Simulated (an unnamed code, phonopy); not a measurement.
# CsH: optical frequency at Gamma without the LO-TO term against V/V0, fitted and tested on a withheld row

System: CsH, 1 Cs and 1 H in the cell, space group Pm-3m. Cell as run: a = 3.639, b = 3.639, c = 3.639 Å, angles 90.0, 90.0, 90.0°, 2 atoms. From the study “CsH (Pm-3m): phonons against volume”.

Method: DFT LDA, scalar-relativistic, plane waves, PAW (unnamed code). Settings shared by all rows: cutoff 420 eV. The log warns that the k-mesh is coarse for the response calculation and asks for a check on a denser one.

Results; the value marked ? is withheld:

```tsv
V/V0	optical frequency at Gamma without the LO-TO term (cm⁻¹)
0.97	443.77
0.985	429.82
1	416.09
1.015	402.51
1.03	?
1.05	371.44
```

Q: What optical frequency at Gamma without the LO-TO term should the row at V/V0 = 1.03 hold? Fit a suitable law to the other rows.

**Law.** A mode with a constant Grüneisen parameter γ obeys ln ω = const − γ ln V, a straight line in u = ln(V/1.015). In symbols, ln ω = c0 + c1 u, with optical frequency at Gamma without the LO-TO term in cm⁻¹.

**Fit.** Least squares on 5 rows: the means are -0.0112674 for u and 6.02094 for ln ω; the sums about the means are Sxx = 0.00369282 and Sxy = -0.00830447. So c1 = Sxy/Sxx = -2.2488 and c0 = 6.02094 − c1 × (-0.0112674) = 5.9956.

```tsv
V/V0	u	ln ω	computed	fit	computed − fit
0.97	-0.045348	6.0953	443.77	444.779	-1.009
0.985	-0.030002	6.0634	429.82	429.692	0.128
1	-0.014889	6.0309	416.09	415.334	0.756
1.015	0	5.9977	402.51	401.658	0.852
1.05	0.033902	5.9174	371.44	372.174	-0.734
```

The slope gives γ = −c1 = 2.25: the frequency falls as the cell expands.

**Prediction.** At V/V0 = 1.03, u = 0.01467, the fit gives ln ω = 5.9626, so the law predicts 388.623 cm⁻¹. The computed value is 389.08 cm⁻¹, 0.457 above the prediction (0.1 % of it). The row lies between fitted rows, so this is an interpolation.

Measured cost of this study's runs, whether or not they are used above (unnamed code, LDA, CsH, 2 atoms, cutoff 420 eV), all on 2 threads of Arm Neoverse V2, shared host:

| run | k-mesh | q-mesh | runs | wall time |
| --- | --- | --- | --- | --- |
| SCF | 6×6×6 | – | 1 | 0.94 s |
| cell relaxation | 8×8×8 | – | 3 | 1.4 to 3.8 s each |
| DFPT phonons | 8×8×8 | 4×4×4 | 6 | 93 to 96 s each |
| SCF | 8×8×8 | – | 5 | 0.75 to 0.9 s each |

[Logs are printed without paths, hosts, clocks, repeated set-up lines and the standing remarks that a program may print on its own settings, such as how far it seeks lower states.]

[Hosts, paths, dates, database ids (printed as entryN), source tags and the programs' standing remarks are cut or masked in the printed files.]

[A step with changed settings may run another functional than the one named; its input shows which.]
